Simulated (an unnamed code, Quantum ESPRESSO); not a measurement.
# GaN: band edges in two programs

Aim: do two plane-wave programs agree on the gap, masses and deformation potentials of GaN?

Program: Quantum ESPRESSO 7.5 and the unnamed code. Level of theory: DFT LDA, scalar-relativistic, plane waves, PseudoDojo norm-conserving pseudopotentials. Results are calculated unless marked as measured.

## (1) Set-up

It takes space group F-43m (No. 216, cubic). Conventional cell: a = 4.453 Å, b = 4.453 Å, c = 4.453 Å, α = 90.00°, β = 90.00°, γ = 90.00°. Nearest to Ga lie 4 N at 1.93 Å. Nearest to N lie 4 Ga at 1.93 Å. Farther neighbours and most contacts between anions are not listed.

## (2) Ground state, Quantum ESPRESSO

The self-consistent density of the unstrained cell, on which its band runs build.

Contents of scf.in:

```
&CONTROL
  calculation = 'scf'
  prefix      = 'x'
  outdir      = './tmp'
  pseudo_dir  = './pseudo'
  tprnfor     = .true.
  tstress     = .true.
/
&SYSTEM
  ibrav       = 0
  nat         = 2
  ntyp        = 2
  ecutwfc     = 84.0
  occupations = 'fixed'
  nbnd        = 11
/
&ELECTRONS
  conv_thr         = 1.0d-12
  mixing_beta      = 0.7
  electron_maxstep = 100
/
ATOMIC_SPECIES
 Ga     69.7230  Ga.upf
 N      14.0070  N.upf
CELL_PARAMETERS angstrom
     0.000000000    2.226519994    2.226519994
     2.226519994    0.000000000    2.226519994
     2.226519994    2.226519994    0.000000000
ATOMIC_POSITIONS crystal
 Ga     0.000000000   0.000000000   0.000000000
 N      0.750000000   0.750000000   0.750000000
K_POINTS automatic
 10 10 10 0 0 0
```

Started as:

```bash
$ OMP_NUM_THREADS=1 mpirun -n 4 pw.x -nk 4 -in scf.in > scf.out
```

The program printed:

```text
Program PWSCF v.7.5

     This program is part of the open-source Quantum ESPRESSO suite
     for quantum simulation of materials; please cite
         "P. Giannozzi et al., J. Phys.:Condens. Matter 21 395502 (2009);
         "P. Giannozzi et al., J. Phys.:Condens. Matter 29 465901 (2017);
         "P. Giannozzi et al., J. Chem. Phys. 152 154105 (2020);
     in publications or presentations arising from this work. More details at

     Message from routine setup:
     using ibrav=0 with symmetry is DISCOURAGED, use correct ibrav instead

     G-vector sticks info
     --------------------
     sticks:   dense  smooth     PW     G-vecs:    dense   smooth      PW
     Sum         823     823    253                15473    15473    2685

     Using Slab Decomposition

     bravais-lattice index     =            0
     lattice parameter (alat)  =       5.9503  a.u.
     unit-cell volume          =     148.9726 (a.u.)^3
     number of atoms/cell      =            2
     number of atomic types    =            2
     number of electrons       =        18.00
     number of Kohn-Sham states=           11
     kinetic-energy cutoff     =      84.0000  Ry
     charge density cutoff     =     336.0000  Ry
     scf convergence threshold =      1.0E-12
     mixing beta               =       0.7000
     number of iterations used =            8  plain     mixing
     Exchange-correlation= SLA  PW   NOGX NOGC
                           (   1   4   0   0   0   0   0)

     celldm(1)=   5.950322  celldm(2)=   0.000000  celldm(3)=   0.000000
     celldm(4)=   0.000000  celldm(5)=   0.000000  celldm(6)=   0.000000

     crystal axes: (cart. coord. in units of alat)
               a(1) = (   0.000000   0.707107   0.707107 )
               a(2) = (   0.707107   0.000000   0.707107 )
               a(3) = (   0.707107   0.707107   0.000000 )

     reciprocal axes: (cart. coord. in units 2 pi/alat)
               b(1) = ( -0.707107  0.707107  0.707107 )
               b(2) = (  0.707107 -0.707107  0.707107 )
               b(3) = (  0.707107  0.707107 -0.707107 )

     PseudoPot. # 1 for Ga read from file:
     ./pseudo/Ga.upf
     Pseudo is Norm-conserving + core correction, Zval = 13.0
     Using radial grid of 1858 points,  6 beta functions with:
                l(1) =   0
                l(2) =   0
                l(3) =   1
                l(4) =   1
                l(5) =   2
                l(6) =   2

     PseudoPot. # 2 for N  read from file:
     ./pseudo/N.upf
     Pseudo is Norm-conserving + core correction, Zval =  5.0
     Using radial grid of 1058 points,  4 beta functions with:
                l(1) =   0
                l(2) =   0
                l(3) =   1
                l(4) =   1

     atomic species   valence    mass     pseudopotential
     Ga               13.00    69.72300     Ga( 1.00)
     N                 5.00    14.00700     N ( 1.00)

     24 Sym. Ops. (no inversion) found

   Cartesian axes

     site n.     atom                  positions (alat units)
         1        Ga     tau(   1) = (   0.0000000   0.0000000   0.0000000  )
         2        N      tau(   2) = (   1.0606602   1.0606602   1.0606602  )

     number of k points=    47
                       cart. coord. in units 2pi/alat
        k(    1) = (   0.0000000   0.0000000   0.0000000), wk =   0.0020000
        k(    2) = (   0.0707107   0.0707107  -0.0707107), wk =   0.0160000
        k(    3) = (   0.1414214   0.1414214  -0.1414214), wk =   0.0160000
        k(    4) = (   0.2121320   0.2121320  -0.2121320), wk =   0.0160000
        k(    5) = (   0.2828427   0.2828427  -0.2828427), wk =   0.0160000
        k(    6) = (  -0.3535534  -0.3535534   0.3535534), wk =   0.0080000
        k(    7) = (   0.1414214  -0.0000000   0.0000000), wk =   0.0120000
        k(    8) = (   0.2121320   0.0707107  -0.0707107), wk =   0.0480000
        k(    9) = (   0.2828427   0.1414214  -0.1414214), wk =   0.0480000
        k(   10) = (   0.3535534   0.2121320  -0.2121320), wk =   0.0480000
        k(   11) = (  -0.2828427  -0.4242641   0.4242641), wk =   0.0480000
        k(   12) = (  -0.2121320  -0.3535534   0.3535534), wk =   0.0480000
        k(   13) = (  -0.1414214  -0.2828427   0.2828427), wk =   0.0480000
        k(   14) = (  -0.0707107  -0.2121320   0.2121320), wk =   0.0480000
        k(   15) = (   0.0000000  -0.1414214   0.1414214), wk =   0.0240000
        k(   16) = (   0.2828427  -0.0000000   0.0000000), wk =   0.0120000
[...]
k(   40) = (   0.0000000  -0.2828427   0.4242641), wk =   0.0480000
        k(   41) = (  -0.1414214  -0.5656854   0.7071068), wk =   0.0480000
        k(   42) = (  -0.0707107  -0.4949747   0.6363961), wk =   0.0960000
        k(   43) = (   0.0000000  -0.4242641   0.5656854), wk =   0.0480000
        k(   44) = (  -0.7071068   0.1414214   0.0000000), wk =   0.0240000
        k(   45) = (  -0.1414214  -0.4242641   0.7071068), wk =   0.0480000
        k(   46) = (  -0.0707107  -0.3535534   0.6363961), wk =   0.0480000
        k(   47) = (  -0.7071068   0.2828427   0.0000000), wk =   0.0240000

     Dense  grid:    15473 G-vectors     FFT dimensions: (  36,  36,  36)

     Initial potential from superposition of free atoms

     starting charge      17.9979, renormalised to      18.0000
     Starting wfcs are   13 randomized atomic wfcs

     per-process dynamical memory:    16.1 Mb

     Self-consistent Calculation

     iteration #  1     ecut=    84.00 Ry     beta= 0.70
     Davidson diagonalization with overlap
     ethr =  1.00E-02,  avg # of iterations =  3.1

     total energy              =    -173.31111356 Ry
     estimated scf accuracy    <       0.50891091 Ry

     iteration #  2     ecut=    84.00 Ry     beta= 0.70
     Davidson diagonalization with overlap
     ethr =  2.83E-03,  avg # of iterations =  2.5

     total energy              =    -173.46553442 Ry
     estimated scf accuracy    <       0.47664630 Ry

     iteration #  3     ecut=    84.00 Ry     beta= 0.70
     Davidson diagonalization with overlap
     ethr =  2.65E-03,  avg # of iterations =  2.0

     negative rho (up, down):  5.500E-07 0.000E+00

     total energy              =    -173.54652770 Ry
     estimated scf accuracy    <       0.00352639 Ry

     iteration #  4     ecut=    84.00 Ry     beta= 0.70
     Davidson diagonalization with overlap
     ethr =  1.96E-05,  avg # of iterations =  5.2

     total energy              =    -173.54898273 Ry
     estimated scf accuracy    <       0.00611024 Ry

     iteration #  5     ecut=    84.00 Ry     beta= 0.70
     Davidson diagonalization with overlap
[...]
iteration # 12     ecut=    84.00 Ry     beta= 0.70
     Davidson diagonalization with overlap
     ethr =  2.68E-12,  avg # of iterations =  3.3

     total energy              =    -173.54946359 Ry
     estimated scf accuracy    <          3.2E-10 Ry

     iteration # 13     ecut=    84.00 Ry     beta= 0.70
     Davidson diagonalization with overlap
     ethr =  1.77E-12,  avg # of iterations =  2.0

     total energy              =    -173.54946359 Ry
     estimated scf accuracy    <          1.5E-11 Ry

     iteration # 14     ecut=    84.00 Ry     beta= 0.70
     Davidson diagonalization with overlap
     ethr =  1.00E-13,  avg # of iterations =  2.2

     End of self-consistent calculation

          k = 0.0000 0.0000 0.0000 (  1917 PWs)   bands (ev):

    -5.2860  -2.8733  -2.8733  -2.8733  -2.5254  -2.5254  10.8148  10.8148
    10.8148  12.8241  21.2004

          k = 0.0707 0.0707-0.0707 (  1940 PWs)   bands (ev):

    -5.1680  -2.8585  -2.8585  -2.8335  -2.5269  -2.5269   9.7409  10.7018
    10.7018  13.6299  20.6958

          k = 0.1414 0.1414-0.1414 (  1937 PWs)   bands (ev):

    -4.8733  -2.8241  -2.8241  -2.6600  -2.5257  -2.5257   7.8785  10.4245
    10.4245  14.6873  19.9106

          k = 0.2121 0.2121-0.2121 (  1934 PWs)   bands (ev):

    -4.5707  -2.7938  -2.7938  -2.5108  -2.5108  -2.2192   5.9139  10.1116
    10.1116  15.3520  19.5432

          k = 0.2828 0.2828-0.2828 (  1937 PWs)   bands (ev):

    -4.4016  -2.7810  -2.7810  -2.4861  -2.4861  -1.5230   4.2259   9.8777
     9.8777  15.5905  19.5556

          k =-0.3536-0.3536 0.3536 (  1916 PWs)   bands (ev):

    -4.3554  -2.7788  -2.7788  -2.4737  -2.4737  -1.0980   3.4655   9.7921
     9.7921  15.6300  19.6074

          k = 0.1414-0.0000 0.0000 (  1941 PWs)   bands (ev):

    -5.1292  -2.8452  -2.8452  -2.8375  -2.5366  -2.5174   9.7686  10.4801
    10.4801  13.8892  20.3524

          k = 0.2121 0.0707-0.0707 (  1945 PWs)   bands (ev):

    -4.8949  -2.8236  -2.8096  -2.7199  -2.5335  -2.5095   8.3995  10.1255
    10.2524  14.7916  19.6720

          k = 0.2828 0.1414-0.1414 (  1944 PWs)   bands (ev):

    -4.6005  -2.7960  -2.7746  -2.5798  -2.4957  -2.3071   6.5764   9.7908
     9.9061  15.6009  19.2961

          k = 0.3536 0.2121-0.2121 (  1935 PWs)   bands (ev):

    -4.4046  -2.7806  -2.7578  -2.5394  -2.4774  -1.6705   4.8258   9.5111
     9.5922  16.0429  19.1092

          k =-0.2828-0.4243 0.4243 (  1942 PWs)   bands (ev):

    -4.3321  -2.7772  -2.7555  -2.5047  -2.4727  -1.0705   3.7033   9.2066
     9.5860  16.2075  18.9689

          k =-0.2121-0.3536 0.3536 (  1941 PWs)   bands (ev):

    -4.3461  -2.7761  -2.7594  -2.4932  -2.4931  -1.2172   3.9595   9.0831
     9.7697  16.2249  19.0309

          k =-0.1414-0.2828 0.2828 (  1931 PWs)   bands (ev):

    -4.4566  -2.7795  -2.7727  -2.5255  -2.5094  -1.8998   5.3732   9.1870
    10.0873  16.0223  19.2865

          k =-0.0707-0.2121 0.2121 (  1940 PWs)   bands (ev):

    -4.6971  -2.8037  -2.7978  -2.5660  -2.5428  -2.4226   7.1685   9.5298
    10.4363  15.4056  19.6332

          k = 0.0000-0.1414 0.1414 (  1945 PWs)   bands (ev):

    -4.9912  -2.8407  -2.8298  -2.7553  -2.5386  -2.5140   8.7904  10.1094
    10.6812  14.4328  20.1594

          k = 0.2828-0.0000 0.0000 (  1956 PWs)   bands (ev):

    -4.7471  -2.7684  -2.7684  -2.7203  -2.4979  -2.4966   8.1870   9.6874
     9.6874  15.2295  18.8534

          k = 0.3536 0.0707-0.0707 (  1946 PWs)   bands (ev):

[...]
k = 0.4243 0.1414-0.1414 (  1936 PWs)   bands (ev):

[...]
k =-0.2121-0.4950 0.4950 (  1940 PWs)   bands (ev):

[...]
k =-0.1414-0.4243 0.4243 (  1941 PWs)   bands (ev):

[...]
k =-0.0707-0.3536 0.3536 (  1940 PWs)   bands (ev):

[...]
k = 0.0000-0.2828 0.2828 (  1939 PWs)   bands (ev):

[...]
k = 0.4243 0.0000-0.0000 (  1956 PWs)   bands (ev):

[...]
k = 0.4950 0.0707-0.0707 (  1945 PWs)   bands (ev):

[...]
k =-0.1414-0.5657 0.5657 (  1934 PWs)   bands (ev):

[...]
k =-0.0707-0.4950 0.4950 (  1930 PWs)   bands (ev):

[...]
k =-0.0000-0.4243 0.4243 (  1933 PWs)   bands (ev):

[...]
k = 0.5657-0.0000 0.0000 (  1944 PWs)   bands (ev):

[...]
k =-0.0707-0.6364 0.6364 (  1940 PWs)   bands (ev):

[...]
k = 0.0000-0.5657 0.5657 (  1930 PWs)   bands (ev):

[...]
k =-0.7071 0.0000 0.0000 (  1964 PWs)   bands (ev):

[...]
k = 0.2828 0.1414 0.0000 (  1943 PWs)   bands (ev):

[...]
k = 0.3536 0.2121-0.0707 (  1935 PWs)   bands (ev):

[...]
k =-0.2828-0.4243 0.5657 (  1931 PWs)   bands (ev):

[...]
k =-0.2121-0.3536 0.4950 (  1936 PWs)   bands (ev):

[...]
k = 0.4243 0.1414-0.0000 (  1938 PWs)   bands (ev):

[...]
k =-0.2121-0.4950 0.6364 (  1936 PWs)   bands (ev):

[...]
k =-0.1414-0.4243 0.5657 (  1940 PWs)   bands (ev):

[...]
k =-0.0707-0.3536 0.4950 (  1932 PWs)   bands (ev):

[...]
k = 0.0000-0.2828 0.4243 (  1936 PWs)   bands (ev):

    -4.3091  -2.7537  -2.7061  -2.5768  -2.5044  -1.3549   5.3653   7.4246
     9.3529  17.3884  18.3990

          k =-0.1414-0.5657 0.7071 (  1945 PWs)   bands (ev):

    -4.2250  -2.7492  -2.6312  -2.5708  -2.4597  -0.9647   5.0888   7.7433
     8.0636  15.3071  18.2103

          k =-0.0707-0.4950 0.6364 (  1932 PWs)   bands (ev):

    -4.1978  -2.7442  -2.6404  -2.5528  -2.4761  -0.5021   4.7638   6.8736
     7.9687  15.9016  18.7402

          k = 0.0000-0.4243 0.5657 (  1921 PWs)   bands (ev):

    -4.2022  -2.7446  -2.6481  -2.5523  -2.5031  -0.4253   4.7840   6.3222
     8.3150  16.6658  18.9518

          k =-0.7071 0.1414 0.0000 (  1948 PWs)   bands (ev):

    -4.1897  -2.7683  -2.5937  -2.5388  -2.4579  -0.4944   4.5824   7.5751
     7.6159  14.9682  18.1221

          k =-0.1414-0.4243 0.7071 (  1928 PWs)   bands (ev):

    -4.2142  -2.7256  -2.6865  -2.5497  -2.4956  -0.6384   4.9095   6.8878
     8.0480  16.9325  18.9450

          k =-0.0707-0.3536 0.6364 (  1932 PWs)   bands (ev):

    -4.1968  -2.7299  -2.6754  -2.5317  -2.5091  -0.3866   4.7932   6.6287
     7.7321  17.1305  19.0823

          k =-0.7071 0.2828 0.0000 (  1922 PWs)   bands (ev):

    -4.1860  -2.7267  -2.6708  -2.5278  -2.4963  -0.3140   4.8451   7.0295
     7.0400  16.6392  19.2002

     highest occupied, lowest unoccupied level (ev):    10.8148   12.8241

!    total energy              =    -173.54946359 Ry
     estimated scf accuracy    <          4.8E-13 Ry

     The total energy is the sum of the following terms:
     one-electron contribution =     -50.92797124 Ry
     hartree contribution      =      42.84189729 Ry
     xc contribution           =     -47.37523179 Ry
     ewald contribution        =    -118.08815785 Ry

     convergence has been achieved in  14 iterations

     Forces acting on atoms (cartesian axes, Ry/au):

     atom    1 type  1   force =    -0.00000000   -0.00000000   -0.00000000
     atom    2 type  2   force =    -0.00000000    0.00000000    0.00000000

     Total force =     0.000000     Total SCF correction =     0.000000

     Computing stress (Cartesian axis) and pressure

          total   stress  (Ry/bohr**3)                   (kbar)     P=       -0.06
  -0.00000042   0.00000000   0.00000000           -0.06        0.00        0.00
   0.00000000  -0.00000042   0.00000000            0.00       -0.06        0.00
   0.00000000   0.00000000  -0.00000042            0.00        0.00       -0.06

     Writing all to output data dir ./tmp/x.save/ :
     XML data file, charge density, pseudopotentials, collected wavefunctions

   JOB DONE.
```

Run time: 7.1 s. Hardware: 4 MPI ranks of Arm Neoverse V1, shared host; peak memory 0.08 GiB; 28 s of CPU time.

This step gave:

| Property | Result |
| --- | --- |
| free energy | -2361.2607 eV |
| energy per atom | -1180.6304 eV |
| volume per atom | 11.04 Å³ |
| pressure | -0.006000 GPa |
| gap on the ground-state mesh | 2.009 eV |

At this level the gap is 2.01 eV on the k-mesh of the self-consistent run, which can miss the band edges.

[end of part 1 of 4]

[Launcher and loader lines and one remark on files are left out of these logs.]

[Logs are printed without paths, hosts, clocks, repeated set-up lines and the standing remarks that a program may print on its own settings, such as how far it seeks lower states.]

[Hosts, paths, dates, database ids (printed as entryN), source tags and the programs' standing remarks are cut or masked in the printed files.]
